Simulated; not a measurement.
# Bands by layer and vacuum level of bilayer YCl, part 3 of 4

Aim: the bands that angle-resolved photoemission would see on bilayer YCl, and the vacuum level.

DFT, LDA, plane-wave PAW, default files, scalar-relativistic (the session's first sound run).

So far, work function, upper face (eV): step 3 (relaxation) 5.00.

### 4. Bands by layer (continued)

Peaks of A(k,E) at the labelled points: for each region the eleven nearest the zero at most, each over 6 % of that point's highest, and the highest may be left out; weight and spread sum the levels within three half widths or 0.3 eV, so near peaks share levels. Peaks of the spectral function, the first 40 of 76 rows:

| point | weight on | E (eV) | A (1/eV) | weight near the peak | rms spread of levels (eV) |
| --- | --- | --- | --- | --- | --- |
| K | total | -5.8 | 4.789 | 3 | 0.126 |
| K | total | -5.48 | 11.61 | 5 | 0.096 |
| K | total | -5.12 | 8.539 | 3 | 0.082 |
| K | total | -4.66 | 7.865 | 4 | 0.123 |
| K | total | -4.44 | 7.555 | 4 | 0.123 |
| K | total | -0.48 | 6.836 | 2 | 0 |
| K | total | 0.06 | 12.97 | 4 | 0.003 |
| K | total | 2.48 | 8.401 | 4 | 0.121 |
| K | total | 2.92 | 7.16 | 3 | 0.14 |
| K | top | -5.44 | 3.416 | 1.016 | 0.029 |
| K | top | -5.12 | 3.53 | 0.995 | 0.021 |
| K | top | -4.68 | 3.367 | 1.002 | 0.016 |
| K | top | -0.48 | 1.707 | 0.499 | 0 |
| K | top | 0.06 | 3.243 | 0.999 | 0.003 |
| K | top | 2.48 | 3.052 | 1.001 | 0.053 |
| K | top | 2.92 | 1.759 | 0.553 | 0.09 |
| K | middle | -5.8 | 3.976 | 2.828 | 0.127 |
| K | middle | -5.54 | 6.837 | 3.853 | 0.187 |
| K | middle | -5.3 | 4.038 | 2.916 | 0.127 |
| K | middle | -4.42 | 6.204 | 1.922 | 0.01 |
| K | middle | -0.48 | 0.961 | 0.272 | 0 |
| K | middle | 0.06 | 2.352 | 0.727 | 0.003 |
| K | middle | 2.3 | 2.276 | 0.698 | 0.053 |
| K | middle | 2.64 | 2.306 | 1.219 | 0.159 |
| K | middle | 2.92 | 2.065 | 1.157 | 0.148 |
| Γ | total | -6.24 | 3.372 | 1 | 0 |
| Γ | total | -5.52 | 6.263 | 2 | 0.024 |
| Γ | total | -4.88 | 3.594 | 1 | 0 |
| Γ | total | -3.78 | 20.23 | 8 | 0.085 |
| Γ | total | -2.04 | 3.658 | 2 | 0.144 |
| Γ | total | -1.76 | 3.653 | 2 | 0.144 |
| Γ | total | -0.5 | 3.822 | 2 | 0.113 |
| Γ | total | -0.28 | 3.835 | 2 | 0.113 |
| Γ | total | 1.86 | 13.8 | 6 | 0.111 |
| Γ | total | 2.44 | 12.38 | 4 | 0.027 |
| Γ | top | -5.52 | 2.89 | 0.95 | 0.024 |
| Γ | top | -3.78 | 6.277 | 2 | 0.015 |
| Γ | top | -2.04 | 0.871 | 0.515 | 0.143 |
| Γ | top | -1.76 | 1.011 | 0.515 | 0.143 |
| Γ | top | -0.5 | 0.996 | 0.491 | 0.112 |

The DOS has structure finer than the step of the table below, so its rows give means over 1 eV, whole bins alone (the curve runs from -24.7 to 2.73 eV). Peaks (eV: height): total -22.4: 47.8, -16.1: 21.8, -4.8: 16.1, -4.4: 16.3; Cl 3p -5.9: 7.53, -4.8: 13.5, -4.4: 14.0; Y 4d -4.4: 1.68, 0.0: 9.83, 1.7: 4.84, 2.5: 9.13; Y 5s -16.2: 0.701, -4.9: 0.773, -1.5: 1.25, -0.2: 1.05; Y 5p* -16.1: 0.574, -4.8: 0.231, 0.0: 0.887, 2.5: 0.514.

* holds the states left over by the projection beside any projected weight of its own. DOS against E, zero at the Fermi level; means over each step; values in states/eV/cell:

| E (eV) | total | Cl 3p | Y 4d | Y 5s | Y 5p* | Cl 3s | Y 4p |
| --- | --- | --- | --- | --- | --- | --- | --- |
| -24 | 0 | 0 | 0 | 0 | 0 | 0 | 0 |
| -23 | 10.4 | 0.0837 | 0.122 | 0.0836 | 0 | 0.115 | 9.98 |
| -22 | 13.6 | 0.0694 | 0.0741 | 0.0342 | 0 | 0.0365 | 13.4 |
| -21 | 0 | 0 | 0 | 0 | 0 | 0 | 0 |
| -20 | 0 | 0 | 0 | 0 | 0 | 0 | 0 |
| -19 | 0 | 0 | 0 | 0 | 0 | 0 | 0 |
| -18 | 0 | 0 | 0 | 0 | 0 | 0 | 0 |
| -17 | 0.382 | 0.00112 | 0.0119 | 0.0399 | 0.0127 | 0.316 | 0 |
| -16 | 7.62 | 0.0170 | 0.458 | 0.274 | 0.208 | 6.66 | 0 |
| -15 | 0 | 0 | 0 | 0 | 0 | 0 | 0 |
| -14 | 0 | 0 | 0 | 0 | 0 | 0 | 0 |
| -13 | 0 | 0 | 0 | 0 | 0 | 0 | 0 |
| -12 | 0 | 0 | 0 | 0 | 0 | 0 | 0 |
| -11 | 0 | 0 | 0 | 0 | 0 | 0 | 0 |
| -10 | 0 | 0 | 0 | 0 | 0 | 0 | 0 |
| -9 | 0 | 0 | 0 | 0 | 0 | 0 | 0 |
| -8 | 0 | 0 | 0 | 0 | 0 | 0 | 0 |
| -7 | 8.1e-4 | 6.7e-4 | 8.8e-5 | 4.4e-5 | 8.3e-6 | 0 | 0 |
| -6 | 5.26 | 4.41 | 0.570 | 0.206 | 0.0686 | 0.00922 | 0 |
| -5 | 10.6 | 8.78 | 1.03 | 0.471 | 0.145 | 0.131 | 0 |
| -4 | 8.17 | 7.13 | 0.823 | 0.0889 | 0.0885 | 0.0420 | 0 |
| -3 | 0.00149 | 0.00133 | 1.5e-4 | 0 | 1.0e-5 | 0 | 0 |
| -2 | 0.699 | 0.177 | 0.0939 | 0.360 | 0.0514 | 0.0174 | 0 |
| -1 | 3.18 | 0.358 | 1.86 | 0.781 | 0.167 | 0.00931 | 0 |
| 0 | 7.08 | 0.440 | 5.78 | 0.433 | 0.401 | 0.0312 | 0 |
| 1 | 2.39 | 0.0716 | 2.18 | 0.0368 | 0.0887 | 0.0148 | 0 |
| 2 | 6.01 | 0.389 | 5.30 | 0.0458 | 0.255 | 0.0224 | 0 |

Sums over each group's atoms; a table of it gives point samples, which can step over narrow peaks. DOS of the group against E, zero at the Fermi level; 7 of 15 lines; values in states/eV:

| E (eV) | middle: Cl 3p | other layers: Y 4d | layer 1: Cl 3p | other layers: Cl 3p | layer 3: Y 4d | layer 2: Y 4d | other layers: Y 5s |
| --- | --- | --- | --- | --- | --- | --- | --- |
| -24 | 0 | 0 | 0 | 0 | 0 | 0 | 0 |
| -22 | 0.00202 | 0.00161 | 9.5e-4 | 9.5e-4 | 8.1e-4 | 7.9e-4 | 4.8e-4 |
| -20 | 0 | 0 | 0 | 0 | 0 | 0 | 0 |
| -18 | 0 | 0 | 0 | 0 | 0 | 0 | 0 |
| -16 | 0.0195 | 0.545 | 0.00668 | 0.00668 | 0.228 | 0.316 | 0.169 |
| -14 | 0 | 0 | 0 | 0 | 0 | 0 | 0 |
| -12 | 0 | 0 | 0 | 0 | 0 | 0 | 0 |
| -10 | 0 | 0 | 0 | 0 | 0 | 0 | 0 |
| -8 | 0 | 0 | 0 | 0 | 0 | 0 | 0 |
| -6 | 5.01 | 0.369 | 0.309 | 0.309 | 0.322 | 0.0462 | 0.104 |
| -4 | 3.83 | 0.444 | 2.05 | 2.05 | 0.219 | 0.225 | 0.0216 |
| -2 | 0.0360 | 0.00689 | 0.0206 | 0.0206 | 0.00357 | 0.00332 | 0.0882 |
| 0 | 0.282 | 4.59 | 0.132 | 0.132 | 2.28 | 2.31 | 0.282 |
| 2 | 0.137 | 2.04 | 0.0632 | 0.0632 | 1.04 | 0.991 | 0.0116 |

Simulated valence spectra by photon energy, shown to 13 eV, since a deeper line would dwarf them at some energies; the 100 % can be that line's tail at the edge; this run's widths, added to any smearing of the DOS itself: Gaussian 0.3 eV, Lorentzian 0.05 eV plus 0.08 an eV of depth. Table of intensity by binding energy, zero at the Fermi level; values in % of the maximum within 13 eV:

| binding energy (eV) | 21.2 eV | 60 eV | 600 eV | 1486.7 eV | 8047.8 eV |
| --- | --- | --- | --- | --- | --- |
| -1.0 | 0.680 | 0.586 | 1.00 | 1.61 | 3.75 |
| -0.5 | 1.32 | 0.814 | 1.71 | 2.52 | 4.93 |
| 0.0 | 30.2 | 7.60 | 32.8 | 42.9 | 48.5 |
| 0.5 | 22.9 | 6.72 | 25.0 | 32.7 | 41.2 |
| 1.0 | 15.5 | 6.27 | 17.8 | 24.6 | 54.5 |
| 1.5 | 8.62 | 6.48 | 10.9 | 16.3 | 57.6 |
| 2.0 | 3.57 | 3.50 | 4.60 | 6.60 | 20.7 |
| 2.5 | 3.32 | 3.25 | 3.82 | 4.76 | 8.64 |
| 3.0 | 5.81 | 5.68 | 6.28 | 7.14 | 9.80 |
| 3.5 | 17.9 | 17.3 | 18.2 | 18.9 | 18.6 |
| 4.0 | 64.8 | 61.4 | 65.1 | 66.4 | 56.2 |
| 4.5 | 90.7 | 86.8 | 92.3 | 95.7 | 92.7 |
| 5.0 | 87.9 | 88.0 | 88.0 | 88.2 | 91.8 |
| 5.5 | 62.5 | 61.4 | 62.4 | 62.7 | 64.2 |
| 6.0 | 31.7 | 27.7 | 34.1 | 38.7 | 42.1 |
| 6.5 | 9.71 | 8.41 | 11.2 | 13.9 | 18.8 |
| 7.0 | 4.24 | 4.13 | 5.20 | 6.84 | 12.0 |
| 7.5 | 2.47 | 2.65 | 3.39 | 4.93 | 10.5 |
| 8.0 | 1.64 | 1.95 | 2.61 | 4.20 | 10.3 |
| 8.5 | 1.18 | 1.58 | 2.23 | 3.92 | 10.6 |
| 9.0 | 0.894 | 1.38 | 2.04 | 3.87 | 11.3 |
| 9.5 | 0.702 | 1.28 | 1.97 | 3.98 | 12.3 |
| 10.0 | 0.566 | 1.25 | 1.99 | 4.21 | 13.5 |
| 10.5 | 0.467 | 1.28 | 2.08 | 4.56 | 15.1 |
| 11.0 | 0.391 | 1.37 | 2.24 | 5.04 | 17.1 |
| 11.5 | - | 1.53 | 2.48 | 5.68 | 19.6 |
| 12.0 | - | 1.77 | 2.83 | 6.54 | 23.0 |
| 12.5 | - | 2.15 | 3.33 | 7.74 | 27.7 |

Maxima picked by a test of local sharpness, so broad peaks and shoulders can be missing; peaks within 0.45 eV of a curve's cut are left out. Valence peaks, by row:

| photon energy (eV) | binding energy (eV) | height (% of the maximum within 13 eV) | main shell | its share (%) |
| --- | --- | --- | --- | --- |
| 21.2 | 4.75 | 100 | Cl 3p | 93.23 |
| 21.2 | 0.15 | 44.91 | Y 4d | 86.09 |
| 60 | 22.45 | 18.38 | Y 4p | 89.88 |
| 60 | 16.1 | 49.35 | Cl 3s | 98.48 |
| 60 | 4.75 | 100 | Cl 3p | 96.47 |
| 60 | 1.5 | 6.522 | Cl 3p | 78.84 |
| 60 | 0.2 | 11.91 | Cl 3p | 53.97 |
| 600 | 22.45 | 125.2 | Y 4p | 98.08 |
| 600 | 16.1 | 57.4 | Cl 3s | 92.23 |
| 600 | 4.75 | 100 | Cl 3p | 89.41 |
| 600 | 0.15 | 48.66 | Y 4d | 83.4 |
| 1487 | 22.45 | 370.6 | Y 4p | 98.84 |
| 1487 | 16.15 | 123.8 | Cl 3s | 91.22 |
| 1487 | 4.75 | 100 | Cl 3p | 82.65 |
| 1487 | 0.15 | 63.38 | Y 4d | 81.33 |
| 8048 | 22.45 | 1215 | Y 4p | 98.76 |
| 8048 | 16.15 | 488 | Cl 3s | 92.89 |
| 8048 | 4.8 | 100 | Cl 3p | 51.21 |
| 8048 | 1.35 | 59.81 | Y 5s | 77.8 |
| 8048 | 0.2 | 74.43 | Y 5s | 44.76 |

The planar mean, electrostatic potential oscillates, so the rows of the table below give means over windows of 2.39 Å about each position, cut where the curve ends. Its maxima inside the range that stand out by 2 % of the span (Å: eV): 8.3: -3.63, 10.7: 0.848, 13.1: -3.73, 15.2: 4.01, 17.3: -3.73, 19.7: 0.848, 22.0: -3.63. Its minima: 7.7: -7.11, 9.3: -13.6, 12.1: -13.6, 13.8: -7.27, 16.6: -7.27, 18.3: -13.6, 21.1: -13.6, 22.6: -7.11.

From the Fermi level. Planar mean, electrostatic potential against z; means over each step:

| z (Å) | planar mean, electrostatic potential (eV) |
| --- | --- |
| 1.20 | 4.97 |
| 3.58 | 4.97 |
| 5.97 | 3.71 |
| 8.36 | -7.80 |
| 10.75 | -4.67 |
| 13.14 | -7.54 |
| 15.53 | -0.378 |
| 17.92 | -8.23 |
| 20.31 | -6.02 |
| 22.70 | -3.53 |
| 25.09 | 4.86 |
| 27.48 | 4.97 |
| 29.87 | 4.97 |

Shapes are the site's partial DOS without matrix elements, which overweights lines from ligand s bands. Intensity against emission energy less the core level's binding energy, zero at the Fermi level; read off at these points; values in % of the unpolarised maximum:

| emission energy less the core level's binding energy (eV) | Cl K-beta | Cl K-beta, E along x | Cl K-beta, E along y | Cl K-beta, E along z | Cl L2,3 | Y L-beta2 |
| --- | --- | --- | --- | --- | --- | --- |
| -24.0 | 0.365 | 0.329 | 0.329 | 0.438 | 1.38 | 1.56 |
| -23.0 | 0.627 | 0.564 | 0.564 | 0.753 | 2.51 | 2.35 |
| -22.0 | 0.629 | 0.603 | 0.603 | 0.679 | 2.64 | 2.38 |
| -21.0 | 0.407 | 0.398 | 0.398 | 0.426 | 2.55 | 1.82 |
| -20.0 | 0.320 | 0.313 | 0.313 | 0.334 | 3.53 | 1.61 |
| -19.0 | 0.308 | 0.302 | 0.302 | 0.321 | 6.06 | 1.85 |
| -18.0 | 0.334 | 0.327 | 0.327 | 0.349 | 13.4 | 2.74 |
| -17.0 | 0.400 | 0.387 | 0.387 | 0.427 | 43.8 | 4.78 |
| -16.0 | 0.484 | 0.460 | 0.460 | 0.533 | 96.9 | 6.34 |
| -15.0 | 0.517 | 0.504 | 0.504 | 0.542 | 29.4 | 4.32 |
| -14.0 | 0.602 | 0.596 | 0.596 | 0.616 | 10.2 | 2.68 |
| -13.0 | 0.746 | 0.741 | 0.741 | 0.756 | 4.94 | 2.06 |
| -12.0 | 0.966 | 0.961 | 0.961 | 0.975 | 2.90 | 1.94 |
| -11.0 | 1.31 | 1.30 | 1.30 | 1.32 | 1.91 | 2.13 |
| -10.0 | 1.89 | 1.88 | 1.88 | 1.90 | 1.35 | 2.61 |
| -9.0 | 2.98 | 2.97 | 2.97 | 3.00 | 1.02 | 3.58 |
| -8.0 | 5.47 | 5.48 | 5.48 | 5.47 | 0.813 | 5.63 |
| -7.0 | 13.7 | 13.8 | 13.8 | 13.4 | 0.718 | 10.8 |
| -6.0 | 50.5 | 52.0 | 52.0 | 47.5 | 1.01 | 23.3 |
| -5.0 | 91.3 | 79.3 | 79.3 | 115 | 4.04 | 35.1 |
| -4.8 | 97.5 | 85.4 | 85.4 | 122 | 4.65 | 36.2 |
| -4.6 | 99.9 | 92.4 | 92.4 | 115 | 4.33 | 36.5 |
| -4.4 | 97.3 | 97.6 | 97.6 | 96.9 | 3.60 | 35.8 |
| -4.0 | 75.1 | 85.7 | 85.7 | 53.8 | 1.53 | 31.6 |
| -3.0 | 17.3 | 19.2 | 19.2 | 13.4 | 0.466 | 21.4 |
| -2.0 | 8.35 | 8.02 | 8.02 | 8.97 | 0.796 | 31.7 |
| -1.0 | 7.53 | 7.33 | 7.33 | 7.88 | 0.519 | 75.3 |
| 0.0 | 5.66 | 4.30 | 4.30 | 7.85 | 0.859 | 89.6 |
| 1.0 | 1.87 | 1.75 | 1.75 | 2.05 | 0.198 | 29.8 |

The broadened DOS, unweighted empty DOS by E, zero at the Fermi level; read off at these points:

| E (eV) | broadened DOS, unweighted empty DOS (states/eV/cell) |
| --- | --- |
| -0.93 | 1.4e-4 |
| -0.82 | 9.4e-4 |
| -0.62 | 0.0238 |
| -0.53 | 0.0891 |
| -0.33 | 0.694 |
| -0.23 | 1.45 |
| -0.03 | 3.65 |
| 0.07 | 4.46 |
| 0.17 | 4.65 |
| 0.28 | 4.22 |
| 0.38 | 3.44 |
| 0.57 | 2.10 |
| 0.68 | 1.82 |
| 0.88 | 2.00 |
| 0.97 | 2.33 |
| 1.18 | 3.02 |
| 1.27 | 3.33 |
| 1.48 | 3.98 |
| 1.57 | 4.31 |
| 1.77 | 4.78 |
| 1.88 | 4.96 |
| 2.08 | 5.77 |
| 2.17 | 6.52 |

The spectra weight each projected shell by its atomic cross section (Dirac–Hartree–Slater) and angular factor, for linear light with the analyser at 30° from the polarisation. Broadening, on top of any smearing of the DOS itself: a Gaussian of 0.3 eV and a Lorentzian of 0.05 eV plus 0.08 times the binding energy (full widths), Fermi edge at 300 K. Each atom is damped by exp[−depth/(λ cos θ)], θ = 75° from the normal, λ from the universal curve. Curves are cut 10 eV under the photon energy, above any shell that the free atom's threshold puts out of reach, or at the lower edge of the window: 11.2 eV at 21.2 eV, 24.7 eV at 60 eV, 24.7 eV at 600 eV, 24.7 eV at 1486.7 eV and 24.7 eV at 8047.8 eV. A star in tables and legends marks shells that hold the states left over by the projection (0.7 % of the filled ones), a stand-in for orbitals that the files don't project on. Dipole terms alone, which is rough above 3 keV; no background, satellites or final-state effects.

How the area divides among the shells (%):

| shell | 21.2 eV | 60 eV | 600 eV | 1486.7 eV | 8047.8 eV |
| --- | --- | --- | --- | --- | --- |
| Cl 3s | 0.0 | 30.9 | 16.8 | 16.5 | 21.8 |
| Cl 3p | 80.6 | 53.8 | 26.1 | 11.4 | 2.5 |
| Y 5s | 0.1 | 0.3 | 0.6 | 0.8 | 2.6 |
| Y 4p | 0.0 | 13.3 | 49.3 | 67.0 | 72.3 |
| Y 4d | 19.2 | 1.7 | 7.2 | 4.1 | 0.7 |

Cross sections used, in Mb an electron:

| shell | 21.2 eV | 60 eV | 600 eV | 1486.7 eV | 8047.8 eV |
| --- | --- | --- | --- | --- | --- |
| Cl 3s | - | 0.20 | 0.0077 | 0.0012 | 2.0e-5 |
| Cl 3p | 2.7 | 0.18 | 0.0047 | 3.8e-4 | 1.4e-6 |
| Y 5s | 0.034 | 0.025 | 9.4e-4 | 2.0e-4 | 6.6e-6 |
| Y 4p | - | 0.17 | 0.011 | 0.0021 | 2.9e-5 |
| Y 4d | 4.2 | 0.040 | 0.0047 | 4.0e-4 | 1.0e-6 |

Regions along c: top from 19.6 to 26.7 Å, middle from 12.0 to 18.3 Å.

States with weight above 0.08 nearest the zero at K of the zone, within the window kept, -6.3 to 3.0 eV (levels that the program groups as degenerate share a row):

| E (eV) | weight, total | weight, top | weight, middle |
| --- | --- | --- | --- |
| -4.67 | 2.00 | 1.00 | 0.00 |
| -4.42 | 2.00 | 0.00 | 1.92 |
| -0.48 | 2.00 | 0.50 | 0.27 |
| 0.05 | 1.00 | 0.09 | 0.30 |
| 0.06 | 1.00 | 0.09 | 0.30 |
| 0.06 | 2.00 | 0.81 | 0.12 |
| 2.29 | 1.00 | 0.04 | 0.64 |
| 2.48 | 2.00 | 0.90 | 0.06 |
| 2.63 | 1.00 | 0.06 | 0.60 |
| 2.93 | 2.00 | 0.50 | 0.56 |

States with weight above 0.08 nearest the zero at Γ of the zone, within the window kept, -6.3 to 3.0 eV (levels that the program groups as degenerate share a row):

| E (eV) | weight, total | weight, top | weight, middle |
| --- | --- | --- | --- |
| -2.05 | 1.00 | 0.23 | 0.17 |
| -1.76 | 1.00 | 0.28 | 0.17 |
| -0.50 | 1.00 | 0.27 | 0.25 |
| -0.27 | 1.00 | 0.22 | 0.29 |
| 1.60 | 1.00 | 0.23 | 0.35 |
| 1.66 | 1.00 | 0.26 | 0.29 |
| 1.84 | 2.00 | 0.46 | 0.60 |
| 1.88 | 2.00 | 0.53 | 0.51 |
| 2.41 | 2.00 | 0.54 | 0.54 |
| 2.46 | 2.00 | 0.47 | 0.61 |

States with weight above 0.08 nearest the zero at M of the zone, within the window kept, -6.3 to 3.0 eV (levels that the program groups as degenerate share a row):

| E (eV) | weight, total | weight, top | weight, middle |
| --- | --- | --- | --- |
| -0.90 | 1.00 | 0.22 | 0.25 |
| -0.77 | 1.00 | 0.28 | 0.17 |
| -0.25 | 1.00 | 0.25 | 0.21 |
| -0.12 | 1.00 | 0.28 | 0.17 |
| -0.04 | 1.00 | 0.28 | 0.17 |
| -0.01 | 1.00 | 0.20 | 0.24 |
| 0.90 | 1.00 | 0.26 | 0.27 |
| 0.96 | 1.00 | 0.24 | 0.31 |
| 2.74 | 1.00 | 0.24 | 0.22 |
| 2.80 | 1.00 | 0.26 | 0.20 |

The largest force component on a free atom is 0.066 eV/Å. The relaxation held a dispersion term that this run leaves out, so the two needn't agree; the term doesn't enter the levels. The work function differs by 0.03 eV from that of the relaxation's coarser mesh, a measure of the mesh error. At the Fermi level the DOS is 11.69 states/eV a cell, and on the broadened curves Y 4d holds 83 % of the total there.

The run (SCF, states at listed k-points, fields at the nuclei and DOS, LDA, YCl, 8 atoms, k-mesh 12×12×1, cutoff 420 eV) took 17 s on 4 threads of Arm Neoverse V1, shared host.

(Continued in part 4 of 4.)

[Hosts, paths, dates, database ids (printed as entryN), source tags and the programs' standing remarks are cut or masked in the printed files.]

[Maps of the electrostatic potential energy from the program leave out the sawtooth potential of an applied field or a dipole correction, so their vacuum need not be flat; work functions include it.]
